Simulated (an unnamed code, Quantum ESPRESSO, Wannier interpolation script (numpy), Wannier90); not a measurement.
# NbH: intrinsic spin Hall effect, part 2 of 3

Wanted: a Wannier model of NbH with spin–orbit coupling and its spin Hall conductivity.

Quantum ESPRESSO and Wannier90; PBE, plane waves, spinors with spin–orbit coupling; Wannier interpolation.

So far. Step 2 (Self-consistent run): The run, held to time reversal, converged; its Fermi energy lies at 17.10 eV on this program's zero.

**7. Check of the interpolation**

Level of this step: PBE plane-wave DFT on spinors with spin-orbit coupling, PseudoDojo norm-conserving fully relativistic potentials; Wannier interpolation (Wannier90).

Before any sum the model is held against the path.

Input file w.win:

```
(the same file with)
geninterp = true
```

Command:

```
> OMP_NUM_THREADS=1 postw90.x w > geninterp.out
```

The program printed:

```text
[excerpt: banners, tables of k-points and intermediate centres left out]
                                    SYSTEM
                                    ------
                              Lattice Vectors (Ang)
                    a_1    -1.606964   1.606964   1.984301
                    a_2     1.606964  -1.606964   1.984301
                    a_3     1.606964   1.606964  -1.984301
                   Unit Cell Volume:      20.49651  (Ang^3)
                        Reciprocal-Space Vectors (Ang^-1)
                    b_1     0.000000   1.954986   1.583224
                    b_2     1.954986   0.000000   1.583224
                    b_3     1.954986   1.954986   0.000000
 *----------------------------------------------------------------------------*
 |   Site       Fractional Coordinate          Cartesian Coordinate (Ang)     |
 +----------------------------------------------------------------------------+
 | nb   1   0.00000   0.00000   0.00000   |    0.00000   0.00000   0.00000    |
 | h    1   0.50000   0.50000   0.00000   |    0.00000   0.00000   1.98430    |
 *----------------------------------------------------------------------------*
 *-------------------------------- POSTW90 -----------------------------------*
 |  Number of Wannier Functions               :                20             |
 |  Number of electrons per state             :                 1             |
 |  Scissor shift applied to conduction bands :             0.000             |
 |  Number of valence bands                   :       not defined             |
 |  Fermi energy (eV)                         :             0.000             |
 |  Output verbosity (1=low, 5=high)          :                 1             |
 |  Timing Level (1=low, 5=high)              :                 1             |
[... cut ...]
 *----------------------------------------------------------------------------*
 *----------------------------------------------------------------------------*
 *------------------------Generic Band Interpolation--------------------------*
 |  Compute Properties at given k-points      :                 T             |
 |  Calculate band gradients                  :                 F             |
 |  Write data into a single file             :                 T             |
 *----------------------------------------------------------------------------*
 *---------------------------------- K-MESH ----------------------------------*
 +----------------------------------------------------------------------------+
 |                    Distance to Nearest-Neighbour Shells                    |
 |                    ------------------------------------                    |
 |          Shell             Distance (Ang^-1)          Multiplicity         |
 |          -----             -----------------          ------------         |
 +----------------------------------------------------------------------------+
 | The b-vectors are chosen automatically                                     |
 | The following shells are used:                       1,  2                 |
 +----------------------------------------------------------------------------+
 |                        Shell   # Nearest-Neighbours                        |
 |                        -----   --------------------                        |
 |                          1               8                                 |
 |                          2               4                                 |
 +----------------------------------------------------------------------------+
 | Completeness relation is fully satisfied [Eq. (B1), PRB 56, 12847 (1997)]  |
 +----------------------------------------------------------------------------+
 |                  b_k Vectors (Ang^-1) and Weights (Ang^2)                  |
 |                  ----------------------------------------                  |
 |            No.         b_k(x)      b_k(y)      b_k(z)        w_b           |
 |            ---        --------------------------------     --------        |
 +----------------------------------------------------------------------------+
 |                           b_k Directions (Ang^-1)                          |
 |                           -----------------------                          |
 |            No.           x           y           z                         |
 |            ---        --------------------------------                     |
 +----------------------------------------------------------------------------+
 Reading restart information from file w.chk :
 written on   at 22:30:57 ... done
 *---------------------------------------------------------------------------*
 |                      Generic Band Interpolation routines                  |
 *---------------------------------------------------------------------------*
 |                                All done.                                  |
 *---------------------------------------------------------------------------*
 *===========================================================================*
 *===========================================================================*
 All done: postw90 exiting
```

Wannier model against the run's bands. Electronic bands along the path, in eV, zero at the Fermi level; # counts the bands kept:

```
  point     #3     #4     #5     #6     #7     #8    #9   #10
      Γ  -0.74  -0.74  -0.67  -0.67   0.65   0.65  0.95  0.95
halfway  -2.17  -2.17  -0.94  -0.94   1.22   1.22  1.64  1.64
      X  -3.25  -3.25   1.31   1.31   3.10   3.10  3.68  3.68
halfway  -2.90  -2.90  -0.09  -0.09   2.43   2.43  3.69  3.69
      P  -1.85  -1.85  -1.78  -1.78   1.05   1.05  3.70  3.70
halfway  -3.19  -3.19  -1.54  -1.54   0.62   0.62  3.18  3.18
      N  -4.34  -4.34  -1.57  -1.57  -0.06  -0.06  3.23  3.23
halfway  -1.85  -1.85  -0.86  -0.86   0.51   0.51  1.71  1.71
      Γ  -0.74  -0.74  -0.67  -0.67   0.65   0.65  0.95  0.95
halfway  -1.95  -1.95   0.29   0.29   0.62   0.62  0.70  0.70
      M  -3.63  -3.63   3.67   3.67   3.76   3.76  4.25  4.25
```

The same for DFT:

```
point     #3     #4     #5     #6     #7     #8    #9   #10
    Γ  -0.74  -0.74  -0.67  -0.67   0.65   0.65  0.95  0.95
    X  -3.25  -3.25   1.31   1.31   3.08   3.08  3.65  3.65
    P  -1.85  -1.85  -1.77  -1.77   1.08   1.08  3.67  3.67
    N  -4.34  -4.34  -1.57  -1.57  -0.06  -0.06  3.17  3.17
    Γ  -0.74  -0.74  -0.67  -0.67   0.65   0.65  0.95  0.95
    M  -3.63  -3.63   3.67   3.67   3.69   3.69  4.21  4.21
```

Read from the output:

* miss along the path near the Fermi energy, r.m.s.: 0.0175 eV
* miss along the path near the Fermi energy, largest: 0.0734 eV

**8. Berry-phase sums**

The spin Berry curvature peaks sharply where spin–orbit coupling splits states near the Fermi energy, so the sum is repeated on finer meshes, and a temperature smooths the occupation step.

A script takes Wannier90's subspace and gauge as they are, with no iterations of its own, and reads the exact spin matrices. Pairs of states closer than 0.02 eV are damped in the spin and orbital sums (the key broadening serves the optics alone). Meshes are rounded to multiples of the Wannier mesh, and the results are averaged over the point group, which imposes its zeros and equalities. The key l_leaves_out drops the listed p shells from the orbital operator. 

Input file berry.in:

```
seed = w
model = wannier90
reduce_mesh = true
fermi_energy = 17.09861
temperature = 100
threads = 2
electrons = 6
meshes = 30 30 30  72 72 72  102 102 102
outer_window = 7.32 53.48
frozen_window = 7.32 20.1
l_leaves_out = 2  # p shells of the metals
broadening = 0.1
```

Command:

```
> python berry.py berry.in
```

The program printed:

```text
Wannier interpolation of Berry-phase quantities

 bands 42, functions 20, k-points 216 (6 6 6), neighbours 12
 states in the outer window: 36 to 40; frozen: 4 to 12
 subspace: Omega_I = 19.3593 A^2 [...]; least singular value of the projections 5.74e-02; [...]; share on the trial orbitals 0.9761
 total spread 32.6621 A^2
   n      centre (A)                     spread (A^2)
   1    0.0000    0.0000    0.0000     2.4117
   2    0.0000    0.0000    0.0000     2.4117
   3    0.0000    0.0000    0.0000     2.7401
   4    0.0000    0.0000    0.0000     2.7401
   5    0.0000    0.0000    0.0000     2.5074
   6    0.0000    0.0000    0.0000     2.5074
[...]
sums are averaged over 32 operations of the point group (16 with time reversal)
 Fermi level of the model for 6 electrons at 100 K: 17.1345 eV (+36 meV from the typed one)
 model ready after 8 s

 anomalous Hall conductivity at the Fermi level (S/cm)
   mesh            T = 0: yz          zx          xy    |  T: yz          zx          xy       seconds   points summed
   30   30   30          0.0         0.0         0.0  |         0.0         0.0         0.0       7.9     27000
   72   72   72          0.0         0.0         0.0  |         0.0         0.0         0.0      10.5     35208
  102  102  102          0.0         0.0         0.0  |         0.0         0.0         0.0      25.4     87480
 mesh 30 30 30: spin Hall z:xy x:yz y:zx    -368.6    -584.0    -621.1; orbital    3607.3    3903.3    4731.1; Nernst   0.000   0.000   0.000
 mesh 72 72 72: spin Hall z:xy x:yz y:zx    -367.8    -593.4    -628.4; orbital    3605.9    3902.5    4727.2; Nernst   0.000   0.000   0.000
 mesh 102 102 102: spin Hall z:xy x:yz y:zx    -371.4    -597.9    -634.2; orbital    3599.3    3902.2    4726.2; Nernst   0.000   0.000   0.000
 largest part removed by the averaging on the shifted mesh 30 30 30 (noise of model and mesh): ahc 0, shc 18, ohc 103

 at the Fermi level, T = 100 K: states below 6.001, density of states 1.247 /eV a cell
[...]
plasma energies xx yy zz (eV):    6.533    6.533    5.701
[...]
spin Hall conductivity ((hbar/e) S/cm); rows current, columns field
   x         0.0        0.0        0.0
             0.0        0.0     -597.9
             0.0      634.2        0.0
   y         0.0        0.0      597.9
             0.0        0.0        0.0
          -634.2        0.0        0.0
   z         0.0     -371.4        0.0
           371.4        0.0        0.0
             0.0        0.0        0.0
 orbital (atom-centred) Hall conductivity ((hbar/e) S/cm); rows current, columns field
   x         0.0        0.0        0.0
             0.0        0.0     3902.2
             0.0    -4726.2        0.0
   y         0.0        0.0    -3902.2
             0.0        0.0        0.0
          4726.2        0.0        0.0
   z         0.0     3599.3        0.0
         -3599.3        0.0        0.0
             0.0        0.0        0.0
[...]
done after 51 s
```

It took 52 s on 2 threads; peak memory 0.4 GiB; 1.7 min of CPU time.

Counting electrons on the dense mesh moves the Fermi energy by +36 meV from the typed one; the mesh and smearing of the self-consistent run and the miss of the model all enter. All sums of the script use the moved value.

The model follows the run's bands within 1.5 eV of the Fermi energy to 18 meV r.m.s. and 73 meV at worst, inside the 50 and 400 meV that were set as limits.

On the meshes from coarse to fine the spin Hall component z:xy at 100 K reads -369, -368 and -371 (hbar/e) S/cm. The last step changes it by under 1 %, so at the Fermi energy the sum has settled for this model.

T = 100 K, mesh [102, 102, 102]. Spin Hall conductivity against shift of the Fermi energy, zero at the neutral filling; values in (hbar/e) S/cm:

```
shift of the Fermi energy (eV)   z:xy   x:yz   y:zx
                         -1.50  -73.5  -93.1    -91
                         -1.40  -71.7   -110   -109
                         -1.30  -77.1   -108   -107
                         -1.20  -89.2  -92.8  -91.8
                         -1.10   -107   -105   -103
                         -1.00   -134   -126   -124
                         -0.90   -182   -160   -156
                         -0.80   -304   -215   -205
                         -0.65   -505   -490   -465
                         -0.55   -469   -721   -701
                         -0.45   -618   -809   -798
                         -0.35   -792   -893   -897
                         -0.25   -767   -852   -877
                         -0.15   -568   -765   -803
                         -0.05   -423   -677   -713
                          0.00   -371   -598   -634
                          0.05   -318   -498   -534
                          0.15   -218   -414   -447
                          0.25   -178   -330   -350
                          0.35   -192   -272   -281
                          0.45   -239   -234   -243
                          0.55   -301   -213   -198
                          0.65   -559   -237   -222
                          0.80   -375   -218   -201
                          0.90   -211   -171   -145
                          1.00   -144   -149   -120
                          1.10   -102   -143   -112
                          1.20    -67   -148   -118
                          1.30  -34.1   -186   -156
                          1.40   12.1   -394   -362
                          1.50  -25.1   -251   -217
```

Lorentzian half width 0.1 eV; sound only where both levels lie in the frozen window. Interband conductivity against photon energy:

```
photon energy (eV)  Re xx = Re yy (S/cm)  Re zz (S/cm)
             0.000                  1056          1026
             0.200                  1749          1595
             0.400                  2814          2261
             0.600                  3816          2897
             0.800                  4041          3899
             1.000                  3804          5349
             1.200                  3839          7340
             1.400                  3898          8425
             1.600                  4052          8655
             1.800                  4232          8443
             2.000                  4388          8261
             2.200                  4794          8514
             2.400                  5281          7566
             2.600                  5245          6285
             2.800                  4999          5890
             3.000                  4998          6015
             3.200                  4980          6200
             3.400                  5083          6277
             3.600                  5408          6258
             3.800                  5838          6407
             4.000                  5989          6587
             4.200                  6407          6998
             4.400                  7018          7663
             4.600                  7027          7391
             4.800                  5531          5654
             5.000                  4323          4287
             5.200                  4002          4060
             5.400                  4062          4300
             5.600                  4440          4689
             5.800                  4606          5225
             6.000                  4351          5633
```

(Continued in part 3 of 3.)

[Logs and program files are shortened in this print: banners, set-up blocks, solver, clock and traceback lines can be left out without a mark of their own.]

[Logs are printed without paths, hosts, clocks, repeated set-up lines and the standing remarks that a program may print on its own settings, such as how far it seeks lower states.]

[Hosts, paths, dates, database ids (printed as entryN), source tags and the programs' standing remarks are cut or masked in the printed files.]

[Where a cell is said to come from a database of computed structures, the database is the Materials Project.]

[Lattice constants of own cells that a recipe calls measured were typed without a cited source.]

[This study's Quantum ESPRESSO runs used version 7.5.]
